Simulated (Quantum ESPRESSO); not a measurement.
Computed results, one entry a study.

## λ and ρ(T) of Ca (Fm-3m) from pw.x, ph.x and EPW

The structure is cubic, space group Fm-3m (No. 225). The conventional cell has a = 5.337 Å, b = 5.337 Å, c = 5.337 Å, α = 90.00°, β = 90.00°, γ = 90.00°. Nearest to Ca lie 12 Ca at 3.77 Å.

* method: DFT LDA, scalar-relativistic, plane waves, PseudoDojo 0.4.1 norm-conserving pseudopotentials
* program: Quantum ESPRESSO 7.5
* settings of one run: cutoff 979.6 eV, cold occupations, smearing width 0.2721 eV, n Wannier 9, projections Ca: s;p;d, frozen window top 2.5 eV over the Fermi level, coarse k mesh 8×8×8, 4×4×4 q-mesh, 12×12×12 k-mesh, fine q mesh 20×20×20, fine mesh 40×40×40, delta width 0 eV; 0 is adaptive, window 0.32 eV, temperatures (150, 200, 273, 300, 400, 500) K
* cost: 14 runs, 2 h in all on 8 MPI ranks of Arm Neoverse N1, shared host (the runs of this entry)
* notes: N(E_F) runs from 0.77 to 1.1 states/eV a spin over these sums; λ is quoted for fine k 32×32×32, q 16×16×16, width 0.1 eV, and it is not converged. Between 150 and 500 K the resistivity rises by a factor of 2.28, against 3.33 for a straight line through the origin; phonon scattering should fall faster than that line on cooling, so the temperature dependence is not converged. The q mesh of ph.x (4×4×4), the k mesh and smearing of the ground state (12×12×12) and EPW’s coarse k mesh (8×8×8) were not varied. Only scattering by harmonic phonons counts; impurities, grain boundaries and thermal expansion are left out, and μ* is typed.
* Wannier functions, band error: 9 functions; 2 meV r.m.s.
* coupling constant λ, fine k 32×32×32, q 16×16×16, width 0.1 eV, window 0.41 eV: 0.125
* ħω_log: 10.5 meV
* Tc at μ* = 0.13, Allen–Dynes: under 1 mK
* resistivity at 300 K, 24×24×24: 20.1 μΩ cm
* resistivity at 300 K, 32×32×32: 18.0 μΩ cm
* resistivity at 300 K, 40×40×40: 18.4 μΩ cm

[Hosts, paths, dates, database ids (printed as entryN), source tags and the programs' standing remarks are cut or masked in the printed files.]
